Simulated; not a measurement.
# Charge state +1 of Ga_Mg in Sr2MgMoO6 (I4/m), part 2 of 2

Wanted: the geometry of Ga_Mg at charge +1 in Sr2MgMoO6 (I4/m), and the states that it brings. We take a cell of 40 host atoms with 1 Mg taken out and 1 Ga put in.

Plane-wave PAW DFT, LDA; relaxation and single points of a defect supercell at fixed charge in a uniform background.

So far: The starting structure; Relaxing the atoms, LDA.

### Step 3. Levels and charges at this geometry

Level of this step: plane-wave PAW DFT, LDA; single point of a charged defect supercell on the structure relaxed with LDA; PAW set soft_1.

The relaxed structure is kept and the sampling changed to a 2×2×2 shifted mesh. This run also reports how far each state near the gap is spread.

The sampling is now a 2×2×2 shifted mesh.

Input file qp1.point/input.yaml:

```yaml
crystal:
  checkpoint: "../qp1.relax.run"
  host: checkpoint
total_charge: 1
basis:
  ecutwfc: 420
  xc_grid: 2
hamiltonian:
  xc: lda
  pseudopotentials: { kind: paw, paw: { folder: soft_1 }, xc_functional: pbe }
kpoints:
  mp_grid: { grid: [2, 2, 2], shift: [0.5, 0.5, 0.5] }
scf:
  occupations: { method: fermi_dirac, width: 0.01 }
  max_iter: 80
output:
  forces: true
  eigenvalues: true
  charged_corrections:
    epsilon: [4.87, 4.87, 4.93]
    static_epsilon: [22.91, 22.91, 19.23]
    defect_position: [0.5, 0.5, 0.5]
  eigenstates: { localisation: true }
  populations: true
  band_densities: [{ bands: [v1, v1] }, { bands: [c1, c1] }]
  write_density: true
  write_potential: true
  volumetric_format: npy
checkpoint:
  write: "../qp1.point.run"
  compress: false
  write_wavefunctions: false
  write_every: 100000
```

Run with:

```console
dft run input.yaml --threads 4 --pin off --max-ram 15073MiB --backend cpu --events-out ev --progress --plain --runs-dir out
```

Numbers of over 12 decimals in the logs are rounded to 6 here.

Output:

```text
[...]
crystal.checkpoint: the structure is that of <dir>, a `relax` run, at its step 5: its result, under lda at a charge of 1 e; 40 atoms read, 0 with a starting moment; no density is read with it (checkpoint.read); crystal.structure_sha256 for this input is
[...]
Crystal: 40 atoms, lattice volume = 470.555 Å³
Basis set: ecut = 420 eV, 9167 PW (Γ), exchange–correlation on 108×108×108 points (8 copies of the dense FFT grid, shifted against one another)
Bands: 201, of which v1, the nominal top of the filled ones, is band 161 counted from 1 (160 counted from 0)
Symmetry: 1 space group operations
[...]
k-points: 4 of 8 (time reversal used)
[...]
SCF iter   1: F=—  HF=-69753.273462 eV  |F-HF|=—  |Δ(HF+E_count)|=         —  Δρ=1.06e-1  dr2=1.04e2  ethr=3.10e-3  ⟨swp⟩=8.5  Hψ=4266  notcnv=0  defer=68
[...]
SCF iter  10: F=-69724.795887 eV  HF=-69724.795887 eV  |F-HF|=3.92e-8  |Δ(HF+E_count)|=   1.92e-7  Δρ=2.96e-6  dr2=5.19e-8  ethr=3.11e-11  ⟨swp⟩=21.8  Hψ=7683  notcnv=0
SCF 1 converged in 10 iterations: F = -69724.795887 eV  dr2 = 5.19e-8
[...]
SCF converged after 10 iterations
Free energy (F): -69724.795887 eV
[...]
Internal energy: -69724.795887 eV  (E = F + TS)
E sigma→0 (E₀):  -69724.795887 eV
Fermi energy:    10.655375 eV
[...]
--- Forces (eV/Å), atoms counted from 1 ---
  atom   1  Sr     0.00276144     0.01235174     0.01997520
  atom   2  Sr     0.01302262    -0.00451260    -0.02036330
  [... 3 atoms left out ...]
  atom   6  Sr     0.01349972    -0.00311113     0.02105297
  atom   7  Sr    -0.01420888     0.00154893     0.01889797
  [... 4 atoms left out ...]
  atom  12  Ga     0.00079966    -0.00057151     0.00002854
  [... 7 atoms left out ...]
  atom  20  O     -0.00524059    -0.00146265     0.23682650
  [... 3 atoms left out ...]
  atom  24  O      0.00317228     0.00176451    -0.23582990
  [... 3 atoms left out ...]
  atom  28  O      0.24490568     0.09086502     0.00499154
  atom  29  O     -0.24480601    -0.08936666    -0.00275084
  [... 4 atoms left out ...]
  atom  34  O     -0.09211547     0.24478922     0.00024822
  [... 4 atoms left out ...]
  atom  39  O      0.08851031    -0.24581525     0.00287140
  [... 1 atom left out ...]
  max |Σ_I F_I| component: 8.09e-7 eV/Å
[...]
F Makov-Payne    = n/a  (the rows are of the electrons' constant alone; dft place-levels tells what screens the charge)
[...]
--- Band table (eV) ---
[...]
[... further k-points left out ...]
--- Löwdin populations: 40 sites ---
  site symbol       q [e]
     0     Sr      8.2518
     1     Sr      8.2516
  [... 3 atoms left out ...]
     5     Sr      8.2520
     6     Sr      8.2516
  [... 4 atoms left out ...]
    11     Ga     12.2684
  [... 7 atoms left out ...]
    19      O      6.7954
  [... 3 atoms left out ...]
    23      O      6.7951
  [... 3 atoms left out ...]
    27      O      6.7959
    28      O      6.7956
  [... 4 atoms left out ...]
    33      O      6.7956
  [... 4 atoms left out ...]
    38      O      6.7960
  [... 1 atom left out ...]
  spilling = 0.009333 (of n_electrons = 322.000000)
--- Band densities, each state counted as filled ---
  window                                       electrons  max residual (eV)  cut levels
  bands: [v1, v1]                               2.000000             1.6e-9           0
  bands: [c1, c1]                               2.000000             3.5e-4           0
```

The job ended after 29 s (4 threads of Arm Neoverse V2, shared host; peak memory 2 GiB).

Under LDA at a 2×2×2 shifted mesh the largest force component on this structure is 0.25 eV/Å, so it isn't at rest in these settings.

From eigenstates.tsv, first k-point; energies on the run's zero. The participation number counts the atoms that a state is spread over, of 40; bands count from 0.

```
spin  band  energy (eV)  occupation  participation  largest share on  share
both   155        9.114        2.00           20.6               O30   0.09
both   156        9.168        2.00           16.4               O20   0.10
both   157        9.207        2.00           14.7               O20   0.11
both   158        9.274        2.00           17.8               O36   0.10
both   159        9.305        2.00           10.9               O30   0.12
both   160        9.328        2.00           13.7               O36   0.12
both   161       11.982        0.00            8.3              Mo16   0.23
both   162       12.006        0.00            8.4              Mo16   0.25
both   163       12.068        0.00            6.8              Mo15   0.27
both   164       12.226        0.00            8.4              Mo13   0.23
both   165       12.273        0.00            8.4              Mo13   0.24
```

Under LDA at the first k-point of a 2×2×2 shifted mesh, the highest filled state is spread over 14 of 40 atoms, and the lowest empty one, 2.65 eV above it, is spread over 8 of 40 atoms.

Valence electrons by atom (Löwdin), nearest atoms first, with the excess over far atoms of the same element, which can also hold differences between inequivalent host sites (the log counts sites from 0):

```
atom  distance from the centre (Å)  electrons  excess
Ga12                          0.01     12.268       -
 O29                          1.97      6.796  -0.123
 O39                          1.97      6.796  -0.123
 O34                          1.97      6.796  -0.123
 O28                          1.97      6.796  -0.123
 O24                          1.98      6.795  -0.124
 O20                          1.99      6.795  -0.124
 Sr1                          3.39      8.252       -
```

Smooth density of the highest filled band in the ac plane at fractional y = 0.500, through the centre, with atoms of Mg and Ga and Mo and O within 0.45 Å of it.

Ten steps, logarithmic in the rise over the least value, from '0' (0.00 Å⁻³) to '9' (0.10 Å⁻³), each cell a mean:
```
0012577410111025764100
0001343200000012332000
0000111000000000110000
2100000001111000000011
7410000002443100000126
9620000002454100000148
6310000001222000000025
1100000000000000000011
0000011000000000110000
1000122100000001220000
0000133100010002320000
1000133100000002320000
1000011000000001210000
1000000000000000000001
4210000000111000000013
9620000002343100000137
9620000002454100000137
3210000001222000000013
0000000000000000000000
0000122100000001221000
0002465310100024653100
0013688520111036884200
```
Columns run along a (7.7 Å), rows up along c (7.9 Å). Atoms in or near the plane, at fractional coordinates: Mg at (0.00, 0.00), Ga at (0.50, 0.50), Mo at (0.00, 0.50), Mo at (0.50, 0.00), O at (0.00, 0.26), O at (0.50, 0.75), O at (0.00, 0.74), O at (0.50, 0.25), O at (0.26, 0.00), O at (0.75, 0.50), O at (0.25, 0.50), O at (0.74, 0.00).

Smooth density of the lowest empty band in the ac plane at fractional y = 0.500, through the centre, with atoms of Mg and Ga and Mo and O within 0.45 Å of it.

Values in Å⁻³, 12 rows by 16 columns, each cell a mean:
```
0.00 0.00 0.00 0.01 0.01 0.00 0.05 0.16 0.15 0.11 0.01 0.01 0.01 0.00 0.00 0.00
0.00 0.00 0.00 0.00 0.00 0.00 0.01 0.02 0.01 0.02 0.00 0.00 0.00 0.00 0.00 0.00
0.03 0.02 0.01 0.00 0.00 0.00 0.00 0.02 0.03 0.01 0.00 0.00 0.00 0.00 0.01 0.04
0.02 0.01 0.00 0.00 0.00 0.00 0.01 0.02 0.02 0.01 0.00 0.00 0.00 0.00 0.01 0.02
0.03 0.06 0.01 0.00 0.01 0.00 0.00 0.00 0.00 0.00 0.00 0.01 0.00 0.00 0.04 0.06
0.13 0.11 0.01 0.00 0.01 0.00 0.00 0.00 0.00 0.00 0.00 0.01 0.01 0.00 0.06 0.15
0.12 0.14 0.02 0.00 0.01 0.00 0.00 0.00 0.00 0.00 0.00 0.01 0.01 0.00 0.08 0.17
0.01 0.02 0.00 0.00 0.00 0.00 0.00 0.00 0.00 0.00 0.00 0.00 0.00 0.00 0.02 0.02
0.04 0.02 0.00 0.00 0.00 0.00 0.01 0.03 0.04 0.01 0.00 0.00 0.00 0.00 0.01 0.04
0.01 0.01 0.01 0.00 0.00 0.00 0.00 0.01 0.01 0.00 0.00 0.00 0.00 0.00 0.01 0.02
0.00 0.00 0.00 0.01 0.00 0.00 0.03 0.06 0.04 0.05 0.01 0.00 0.01 0.00 0.00 0.00
0.00 0.00 0.00 0.01 0.01 0.00 0.04 0.16 0.17 0.09 0.01 0.01 0.01 0.00 0.00 0.00
```
Columns run along a (7.7 Å), rows up along c (7.9 Å). Atoms in or near the plane, at fractional coordinates: Mg at (0.00, 0.00), Ga at (0.50, 0.50), Mo at (0.00, 0.50), Mo at (0.50, 0.00), O at (0.00, 0.26), O at (0.50, 0.75), O at (0.00, 0.74), O at (0.50, 0.25), O at (0.26, 0.00), O at (0.75, 0.50), O at (0.25, 0.50), O at (0.74, 0.00).

Electrostatic potential energy in the ac plane at fractional y = 0.500, through the centre, with atoms of Mg and Ga and Mo and O within 0.45 Å of it. With pseudopotentials it is smooth inside the atoms' cores, unlike the true potential.

Values in eV, 12 rows by 16 columns, each cell a mean:
```
-40  -8  10   0 -10   2 -10 -44 -50 -26   3  -6  -6  10   4 -30
  6  11  14  14  14  13   9  -3  -7   6  12  14  14  14  13   8
-25   1  14  14  14  14  10 -22 -30  -3  14  14  14  14  10 -17
-24   1  14  14  14  14  12 -11 -18   4  14  14  14  14   9 -16
-17  -2  11  12  11  13   9   5   5   7  12  13  11  12   5 -12
-57 -35   0 -14 -20   2   3  14  15   7   6 -12 -20  -1 -17 -53
-50 -26   4  -4  -9   7   4  11  13   5   8  -4 -10   4 -11 -44
-10   5  12  14  14  14  12   4   2   9  14  14  14  13   9  -4
-31  -4  14  14  14  14  10 -21 -28  -1  14  14  14  14   9 -22
-13   6  14  14  14  14  11 -14 -20   3  14  14  14  14  12  -6
 -1   8  13  13  11  12   5 -12 -16  -1  10  12  12  14  11   3
-54 -18   9  -7 -20  -4 -16 -53 -57 -34  -2 -16 -17   6   0 -44
```
Columns run along a (7.7 Å; values clipped at the 3rd and 97th percentile), rows up along c (7.9 Å). Atoms in or near the plane, at fractional coordinates: Mg at (0.00, 0.00), Ga at (0.50, 0.50), Mo at (0.00, 0.50), Mo at (0.50, 0.00), O at (0.00, 0.26), O at (0.50, 0.75), O at (0.00, 0.74), O at (0.50, 0.25), O at (0.26, 0.00), O at (0.75, 0.50), O at (0.25, 0.50), O at (0.74, 0.00).

### Step 4. A series in cutoff

Input file qp1.s0/input.yaml:

```yaml
crystal:
  checkpoint: "../qp1.relax.run"
  host: checkpoint
total_charge: 1
basis:
  ecutwfc: 200
  xc_grid: 2
hamiltonian:
  xc: lda
  pseudopotentials: { kind: paw, paw: { folder: soft_1 }, xc_functional: pbe }
kpoints:
  mp_grid: { grid: [2, 2, 2], shift: [0.5, 0.5, 0.5] }
scf:
  occupations: { method: fermi_dirac, width: 0.01 }
  max_iter: 80
output:
  forces: true
  eigenvalues: true
  charged_corrections:
    epsilon: [4.87, 4.87, 4.93]
    static_epsilon: [22.91, 22.91, 19.23]
    defect_position: [0.5, 0.5, 0.5]
checkpoint:
  write: "../qp1.s0.run"
  compress: false
  write_wavefunctions: false
  write_every: 100000
```

Single points on the same structure, on Arm Neoverse V2, shared host:

```
setting  threads  energy less the last (eV)  largest force (eV/Å)  SCF cycles   time  peak memory (GiB)
    200        4                   162.4596                 2.215          10  9.6 s               0.89
    380        4                     0.6442                 0.248          10   22 s                1.7
    460        4                     0.0342                 0.245          10   29 s                2.1
    520        4                     0.0177                 0.245          10   34 s                2.4
    700        4                     0.0082                 0.245          10   55 s                3.5
    800        4                     0.0000                 0.246          10   65 s                4.1
```

From the caveats of place-levels on the LDA run of this state at a 2×2×2 shifted mesh, each cut to its opening words:

- charge +1: it parts from the run at its places by a charge that spreads by about 2.6 Å along one vector (1.4 Å or more is wide), by its potential at epsilon [4.87, 4.87, [...]
- charge +1: its alignment with the host at atomic sites is doubtful: the mean over the far sites moves by -0.0978 eV from their farther parts to their nearer, more than [...]
- charge +1: its sublattices stand up to 0.0323 Å off the host's, which by the two runs' forces adds about -0.05 eV to its energy against the host's, and moves the band [...]

### Step 5. What came out

```
charge                                                                 : +1
total moment                                                           : none, the run has no spin polarisation
energy gained in the first finished relaxation of this state as set up : 1.02 eV, from the randomly displaced start
largest displacement from the ideal sites                              : 0.05 Å
neighbours of Ga12                                                     : O 1.97, O 1.97, O 1.97, O 1.97, O 1.98, O 1.98 Å
move of Ga12 off its site                                              : 0.00 Å
highest filled state at the first k-point                              : spread over 14 of 40 atoms
lowest empty state at the first k-point                                : 2.65 eV above it, spread over 8 of 40 atoms
```

**Reading.** At charge +1 the cell relaxes by 1.02 eV from its start (a figure that depends in part on that start) in its first finished relaxation; after the last one (LDA) atoms stand up to 0.05 Å from the ideal sites; at the first k-point the highest filled state is spread over 14 of 40 atoms and the lowest empty one lies 2.65 eV above it. place-levels (LDA) holds charge +1 at 0 μB, and puts (+1/0) at 2.37 eV (with band filling) above the valence top, with a gap of 2.37 eV. The energy fell by 1.024 eV from the randomly displaced start; against the sites as typed, O29 ends farthest off, by 0.05 Å, once the mean shift is taken out. Against a neutral run at the same places, place-levels reads the difference in charge as wide (2.64 Å where it is widest against the cell, wide from 1.36 Å); the carrier so read can be that of either run. Keep in mind: the images are only 7.7 Å apart; LDA makes the gap too small and tends to spread out bound carriers; force components of up to 0.25 eV/Å remain in a run at the final settings.

[Logs are printed without paths, hosts, clocks, repeated set-up lines and the standing remarks that a program may print on its own settings, such as how far it seeks lower states.]

[Hosts, paths, dates, database ids (printed as entryN), source tags and the programs' standing remarks are cut or masked in the printed files.]

[A defect's name tells the site on which it was built; relaxed atoms can leave that site.]

[For some hosts the program warned that the k-mesh of the response run may be too coarse for force constants and the static dielectric constant; such warnings are not shown here.]
